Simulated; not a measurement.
## NaF (Villiaumite): convergence and level of theory in optics

How far do the settings move the optical read-outs of NaF (Villiaumite)?

Calculated with an electronic-structure code; DFT, PBE, plane-wave PAW, default files, scalar-relativistic, independent-particle optical response without local fields.

## Step 1: The structure

Symmetry: Fm-3m, No. 225, cubic system. Conventional cell: a = 4.640 Å, b = 4.640 Å, c = 4.640 Å, α = 90.00°, β = 90.00°, γ = 90.00°. Nearest to Na lie 6 F at 2.32 Å. Nearest to F lie 6 Na at 2.32 Å. Farther neighbours and most contacts between anions are not listed.

## Step 2: Spectrum

With the density converged, the vertical transitions are summed over the zone.

File input.yaml:

```yaml
crystal:
  lattice:
    - [0.0, 2.32, 2.32]
    - [2.32, 0.0, 2.32]
    - [2.32, 2.32, 0.0]
  atoms:
    - { symbol: Na, position: [0.0, 0.0, 0.0] }
    - { symbol: F, position: [0.5, 0.5, 0.5] }
kpoints:
  mp_grid: { grid: [8, 8, 8] }
scf:
  occupations: { method: fixed }
hamiltonian:
  xc: pbe
  pseudopotentials: { kind: paw }
output:
  optics:
    e_range: [0, 22]
    de: 0.05
    sigma: 0.2
    nscf_kmesh: { grid: [14, 14, 14] }
    bands: { spectra_wanted_up_to: 22 }
```

Command:

```
> dft run input.yaml --threads 4 --pin off --max-ram 8192MiB --backend cpu --events-out ev --progress --plain --runs-dir out
```

Numbers of over 12 decimals in the logs are rounded to 6 here.

The program printed:

```text
[...]
Crystal: 2 atoms, lattice volume = 24.974 Å³
Basis set: ecut = 420 eV, 531 PW (Γ)
Bands: 12, of which v1, the nominal top of the filled ones, is band 8 counted from 1 (7 counted from 0)
[...]
Space group: Fm-3m (ITA 225), of the structure as read, at distance tolerance 2.9e-5 Å
k-points: 29 of 512
[...]
preconditioner: auto → none  [insulator: Δε(μ)=6.290 eV  Ē_g=26.381 eV  n_scr=8 (ndim 8)  ℏωp=27.8 eV  f_vac=0.108  ε∞_Penn≈2.1]
[...]
SCF 1 converged in 9 iterations: F = -2297.425309 eV  dr2 = 5.68e-12
[...]
SCF converged after 9 iterations
Free energy (F): -2297.425309 eV
[...]
Fermi energy:    0.991487 eV
[...]
(head of the table of spectra)
# eps_inf(xx yy zz) = 1.909737 1.909737 1.909737
# eps_inf_bands = all
# eps_inf_summed_bands(xx yy zz) = 1.838134 1.838134 1.838134
# eps_inf_completed(xx yy zz) = 1.909737 1.909737 1.909737
# k_sum = mesh_cells
# eps2_relative_error = 0.0006
# eps_inf_relative_error = 0.0042
# f_sum_n_eff(xx yy zz) = 6.297035 6.297035 6.297035 of n_electrons = 16.000000
# f_sum_n_eff_momentum_only(xx yy zz) = 4.510289 4.510289 4.510289
# n_bands = 22
# n_bands_set_by = photon_energy
# valid_up_to_ev = 36.448984
# evaluated_top_ev = 91.900000
# all_electron_strengths = true
# band_completion = completed
# lanczos_steps = 6
# wanted_up_to_ev = 22.000000
# change_inside_cells = 0.0003 (estimated)
```

Run time: 3.1 s. Hardware: 4 threads of Intel Xeon Platinum 8488C (Sapphire Rapids), shared host; peak memory 0.55 GiB; 10 s of CPU time.

Numbers from this step:

- electronic dielectric constant ε∞, mean over x, y and z (by symmetry where fewer were run): 1.910
- absorption onset, first axis (α over 10⁴ cm⁻¹, or the direct gap if that lies higher): 6.295 eV
- main peak of Im epsilon, first axis: 13.85 eV
- least direct gap on the mesh: 6.295 eV
- bands summed: 22
- spectra valid up to: 36.45 eV
- program's estimate of the k-sum error in Im epsilon: 0.06 %
- electrons in the f-sum: 6.297

The Im ε, any direction has structure finer than the step of the table below, so its rows give means over 1 eV, whole bins alone (the curve runs from 0 to 22 eV). Peaks (eV: height): 11.1: 1.16, 13.8: 2.42, 20.2: 1.34.

Table of Im ε, any direction by photon energy; means over each step:

| photon energy (eV) | Im ε, any direction |
| --- | --- |
| 5 | 0 |
| 6 | 0.0510 |
| 7 | 0.494 |
| 8 | 0.672 |
| 9 | 0.753 |
| 10 | 0.839 |
| 11 | 1.06 |
| 12 | 0.851 |
| 13 | 0.745 |
| 14 | 1.81 |
| 15 | 0.925 |
| 16 | 0.840 |
| 17 | 0.763 |
| 18 | 0.714 |
| 19 | 0.969 |
| 20 | 1.23 |
| 21 | 0.545 |

## Step 3: Sum at the mesh points, 13×13×13

Without k·p interpolation the sum runs over the mesh points alone, as most programs do it; it is cheaper and noisier.

Edit input.yaml of step 2 so:

```diff
@@ -20,3 +20,4 @@
     sigma: 0.2
-    nscf_kmesh: { grid: [14, 14, 14] }
+    nscf_kmesh: { grid: [13, 13, 13] }
+    kdotp_interpolation: "off"
     bands: { spectra_wanted_up_to: 22 }
```

The program printed:

```text
[...]
Crystal: 2 atoms, lattice volume = 24.974 Å³
Basis set: ecut = 420 eV, 531 PW (Γ)
Bands: 12, of which v1, the nominal top of the filled ones, is band 8 counted from 1 (7 counted from 0)
[...]
k-points: 29 of 512
[...]
SCF 1 converged in 9 iterations: F = -2297.425309 eV  dr2 = 5.68e-12
[...]
SCF converged after 9 iterations
Free energy (F): -2297.425309 eV
[...]
Fermi energy:    0.991487 eV
[...]
(head of the table of spectra)
# eps_inf(xx yy zz) = 1.909617 1.909617 1.909617
# eps_inf_bands = all
# eps_inf_summed_bands(xx yy zz) = 1.838005 1.838005 1.838005
# eps_inf_completed(xx yy zz) = 1.909617 1.909617 1.909617
# k_sum = mesh_points (output.optics.kdotp_interpolation: off)
# eps_inf_relative_error = 0.0011
# f_sum_n_eff(xx yy zz) = 6.292784 6.292784 6.292784 of n_electrons = 16.000000
# f_sum_n_eff_momentum_only(xx yy zz) = 4.509817 4.509817 4.509817
# n_bands = 22
# n_bands_set_by = photon_energy
# valid_up_to_ev = 36.773536
# evaluated_top_ev = 90.700000
# all_electron_strengths = true
# band_completion = completed
# lanczos_steps = 6
# wanted_up_to_ev = 22.000000
```

Elapsed: 1.8 s, on 4 threads; peak memory 0.36 GiB.

This step gave:

- spectra valid up to: 36.77 eV
- electrons in the f-sum: 6.293

The sum runs over mesh points 0.18 Å⁻¹ apart with no interpolation, so peaks are partly noise of the mesh and static values carry its error.

The Im ε has structure finer than the step of the table below, so its rows give means over 0.5 eV, whole bins alone (the curve runs from 0 to 22 eV). Peaks (eV: height): base run 11.10: 1.16, 13.85: 2.42, 20.20: 1.34; sum at the mesh points, 13×13×13 8.55: 0.965, 9.50: 1.06, 11.25: 1.26, 13.85: 2.43, 20.20: 1.36.

The runs together. The Im ε by photon energy; means over each step:

| photon energy (eV) | base run | sum at the mesh points, 13×13×13 |
| --- | --- | --- |
| 5.5 | 0 | 0 |
| 6.0 | 0.0133 | 0.0129 |
| 6.5 | 0.271 | 0.274 |
| 7.0 | 0.509 | 0.529 |
| 7.5 | 0.612 | 0.607 |
| 8.0 | 0.674 | 0.630 |
| 8.5 | 0.717 | 0.789 |
| 9.0 | 0.753 | 0.636 |
| 9.5 | 0.789 | 0.917 |
| 10.0 | 0.836 | 0.730 |
| 10.5 | 0.918 | 1.02 |
| 11.0 | 1.11 | 1.02 |
| 11.5 | 1.03 | 1.07 |
| 12.0 | 0.844 | 0.841 |
| 12.5 | 0.707 | 0.710 |
| 13.0 | 0.681 | 0.680 |
| 13.5 | 1.34 | 1.33 |
| 14.0 | 2.09 | 2.11 |
| 14.5 | 1.20 | 1.20 |
| 15.0 | 0.904 | 0.870 |
| 15.5 | 0.815 | 0.862 |
| 16.0 | 0.850 | 0.808 |
| 16.5 | 0.834 | 0.861 |
| 17.0 | 0.759 | 0.772 |
| 17.5 | 0.718 | 0.682 |
| 18.0 | 0.711 | 0.746 |
| 18.5 | 0.726 | 0.700 |
| 19.0 | 0.989 | 0.985 |
| 19.5 | 1.17 | 1.21 |
| 20.0 | 1.28 | 1.26 |
| 20.5 | 0.977 | 0.983 |
| 21.0 | 0.481 | 0.476 |
| 21.5 | 0.461 | 0.447 |

ε∞ stays at 1.91 and the least direct gap stays at 6.29 eV, in 57 % of the base run's time.

## Step 4: Norm-conserving files

Against step 2, at the same geometry, the potentials and the cutoff change.

Another family of potentials for the same physics.

This step: DFT, PBE, plane waves, norm-conserving files, scalar-relativistic, independent-particle optical response without local fields.

input.yaml, the sections that differ from step 3:

```yaml
hamiltonian:
  xc: pbe
  pseudopotentials: { kind: nc }
output:
  optics:
    e_range: [0, 22]
    de: 0.05
    sigma: 0.2
    nscf_kmesh: { grid: [14, 14, 14] }
    bands: { spectra_wanted_up_to: 22 }
# crystal, kpoints, scf: as in step 3
```

The cutoff isn't typed and follows the default for these files.

The program printed:

```text
[...]
Crystal: 2 atoms, lattice volume = 24.974 Å³
Basis set: ecut = 1320 eV, 2733 PW (Γ)
Bands: 12, of which v1, the nominal top of the filled ones, is band 8 counted from 1 (7 counted from 0)
[...]
k-points: 29 of 512
[...]
SCF 1 converged in 8 iterations: F = -1930.187206 eV  dr2 = 1.01e-9
[...]
SCF converged after 8 iterations
Free energy (F): -1930.187206 eV
[...]
Fermi energy:    0.898321 eV
[...]
(head of the table of spectra)
# eps_inf(xx yy zz) = 1.907628 1.907628 1.907628
# eps_inf_bands = all
# eps_inf_summed_bands(xx yy zz) = 1.834855 1.834855 1.834855
# eps_inf_completed(xx yy zz) = 1.907628 1.907628 1.907628
# k_sum = mesh_cells
# eps2_relative_error = 0.0008
# eps_inf_relative_error = 0.0042
# f_sum_n_eff(xx yy zz) = 6.270731 6.270731 6.270731 of n_electrons = 16.000000
# f_sum_n_eff_momentum_only(xx yy zz) = 7.360143 7.360143 7.360143
# n_bands = 22
# n_bands_set_by = photon_energy
# valid_up_to_ev = 36.482520
# evaluated_top_ev = 91.900000
# band_completion = completed
# lanczos_steps = 11
# wanted_up_to_ev = 22.000000
# change_inside_cells = 0.0003 (estimated)
```

The job ended after 5.9 s (4 threads; peak memory 0.75 GiB).

Read-outs, printed or worked out from the files:

```
electronic dielectric constant ε∞, mean over x, y and z (by symmetry where fewer were run) : 1.908
absorption onset, first axis (α over 10⁴ cm⁻¹, or the direct gap if that lies higher)      : 6.284 eV
main peak of Im epsilon, first axis                                                        : 13.84 eV
least direct gap on the mesh                                                               : 6.284 eV
spectra valid up to                                                                        : 36.48 eV
program's estimate of the k-sum error in Im epsilon                                        : 0.08 %
electrons in the f-sum                                                                     : 6.271
```

The Im ε has structure finer than the step of the table below, so its rows give means over 1 eV, whole bins alone (the curve runs from 0 to 22 eV). Peaks (eV: height): base run 11.1: 1.16, 13.8: 2.42, 20.2: 1.34; norm-conserving files 11.1: 1.15, 13.8: 2.41, 20.2: 1.33.

The runs together. Table of Im ε by photon energy; means over each step:

| photon energy (eV) | base run | norm-conserving files |
| --- | --- | --- |
| 5 | 0 | 0 |
| 6 | 0.0510 | 0.0536 |
| 7 | 0.494 | 0.495 |
| 8 | 0.672 | 0.670 |
| 9 | 0.753 | 0.749 |
| 10 | 0.839 | 0.834 |
| 11 | 1.06 | 1.05 |
| 12 | 0.851 | 0.845 |
| 13 | 0.745 | 0.744 |
| 14 | 1.81 | 1.81 |
| 15 | 0.925 | 0.920 |
| 16 | 0.840 | 0.837 |
| 17 | 0.763 | 0.759 |
| 18 | 0.714 | 0.710 |
| 19 | 0.969 | 0.965 |
| 20 | 1.23 | 1.22 |
| 21 | 0.545 | 0.541 |

ε∞ stays at 1.91, the least direct gap hardly moves (6.295 to 6.284 eV), the onset hardly moves (6.295 to 6.284 eV) and the main peak stays at 13.8 eV, at 1.9 times the base run's time.

## Step 5: All-electron LAPW

The same functional with all electrons and no frozen core.

This step: DFT, PBE, all-electron LAPW, scalar-relativistic, independent-particle optical response without local fields.

Edit input.yaml of step 4 so:

```diff
@@ -14,3 +14,3 @@
   xc: pbe
-  pseudopotentials: { kind: nc }
+  pseudopotentials: { kind: all_electron, lapw: {} }
 output:
```

The program printed:

```text
[...]
Crystal: 2 atoms, lattice volume = 24.974 Å³
Basis set: ecut = 305.734253 eV, 307 PW (Γ), exchange–correlation at level 2
Bands: 12, of which v1, the nominal top of the filled ones, is band 8 counted from 1 (7 counted from 0)
[...]
k-points: 29 of 512
[...]
SCF 1 converged in 9 iterations: F = -7141.503565 eV  dr2 = 3.85e-14
[...]
SCF converged after 9 iterations
Free energy (F): -7141.503565 eV
[...]
Fermi energy:    0.785062 eV
[...]
(head of the table of spectra)
# eps_inf(xx yy zz) = 1.849033 1.849033 1.849033
# eps_inf_bands = summed_not_served
# eps_inf_summed_bands(xx yy zz) = 1.849033 1.849033 1.849033
# eps_inf_relative_error = 0.0004
# f_sum_n_eff(xx yy zz) = 6.891677 6.891677 6.891677 of n_electrons = 16.000000
# n_bands = 25
# n_bands_set_by = photon_energy
# valid_up_to_ev = 41.397548
# evaluated_top_ev = 96.700000
```

Run time: 4.2 s. Hardware: 4 threads; peak memory 0.32 GiB; 14 s of CPU time.

Read-outs, printed or worked out from the files:

| Quantity | Value |
| --- | --- |
| electronic dielectric constant ε∞, mean over x, y and z (by symmetry where fewer were run) | 1.849 |
| least direct gap on the mesh | 6.290 eV |
| bands summed | 25 |
| spectra valid up to | 41.40 eV |
| electrons in the f-sum | 6.892 |

The sum runs over mesh points 0.17 Å⁻¹ apart with no interpolation, so peaks are partly noise of the mesh and static values carry its error.

The Im ε has structure finer than the step of the table below, so its rows give means over 1 eV, whole bins alone (the curve runs from 0 to 22 eV). Peaks (eV: height): base run 11.1: 1.16, 13.8: 2.42, 20.2: 1.34; all-electron LAPW 8.3: 0.888, 9.2: 0.983, 11.0: 1.35, 13.8: 2.41, 20.0: 1.30.

The runs together. The Im ε by photon energy; means over each step:

| photon energy (eV) | base run | all-electron LAPW |
| --- | --- | --- |
| 5 | 0 | 0 |
| 6 | 0.0510 | 0.0539 |
| 7 | 0.494 | 0.495 |
| 8 | 0.672 | 0.691 |
| 9 | 0.753 | 0.743 |
| 10 | 0.839 | 0.831 |
| 11 | 1.06 | 1.04 |
| 12 | 0.851 | 0.868 |
| 13 | 0.745 | 0.737 |
| 14 | 1.81 | 1.81 |
| 15 | 0.925 | 0.918 |
| 16 | 0.840 | 0.848 |
| 17 | 0.763 | 0.758 |
| 18 | 0.714 | 0.715 |
| 19 | 0.969 | 0.956 |
| 20 | 1.23 | 1.24 |
| 21 | 0.545 | 0.545 |

ε∞ goes from 1.91 to 1.85 and the least direct gap stays at 6.29 eV, at 1.3 times the base run's time. This run lacks the estimate for the higher bands; the summed bands alone gave 1.84 in the other. Part of this change is the error of a sum at mesh points without interpolation, not the method.

## Step 6: Runs side by side

Times are for 4 threads of Intel Xeon Platinum 8488C (Sapphire Rapids), shared host. The series side by side:

| no. | run | electronic dielectric constant ε∞, mean over x, y and z (by symmetry where fewer were run) | least direct gap on the mesh (eV) | time | memory (GiB) |
| --- | --- | --- | --- | --- | --- |
| 1 | spectrum | 1.910 | 6.295 | 3.1 s | 0.55 |
| 2 | sum at the mesh points, 13×13×13 (k not converged) | 1.910 | 6.295 | 1.8 s | 0.36 |
| 3 | norm-conserving files | 1.908 | 6.284 | 5.9 s | 0.75 |
| 4 | all-electron LAPW (k not converged) | 1.849 | 6.290 | 4.2 s | 0.32 |

## Step 7: What came out

| Quantity | Value |
| --- | --- |
| electronic dielectric constant ε∞, mean over x, y and z (by symmetry where fewer were run) (independent particles) | 1.91 |
| absorption onset, first axis (α over 10⁴ cm⁻¹, or the direct gap if that lies higher) | 6.29 eV |
| main peak of Im epsilon, first axis | 13.8 eV |

**Reading.** ε∞ changes by under 1 % in “all-electron LAPW, against the summed bands alone”, “norm-conserving files” and “sum at the mesh points, 13×13×13”. Lines 0.2 eV wide carry a tail of absorption under the direct gap, past the threshold already at 6.21 eV. Across the runs of step 6 the electronic dielectric constant ε∞, mean over x, y and z (by symmetry where fewer were run) runs from 1.85 (all-electron LAPW (k not converged)) to 1.91 (spectrum). Excitons and phonon-assisted transitions are missing, and so are local fields; PBE gaps are as a rule too small, which pulls the onset down and ε∞ up. In the base run ε includes the program's bounded estimate of what the bands above those summed add.

[Logs are printed without paths, hosts, clocks, repeated set-up lines and the standing remarks that a program may print on its own settings, such as how far it seeks lower states.]

[Hosts, paths, dates, database ids (printed as entryN), source tags and the programs' standing remarks are cut or masked in the printed files.]
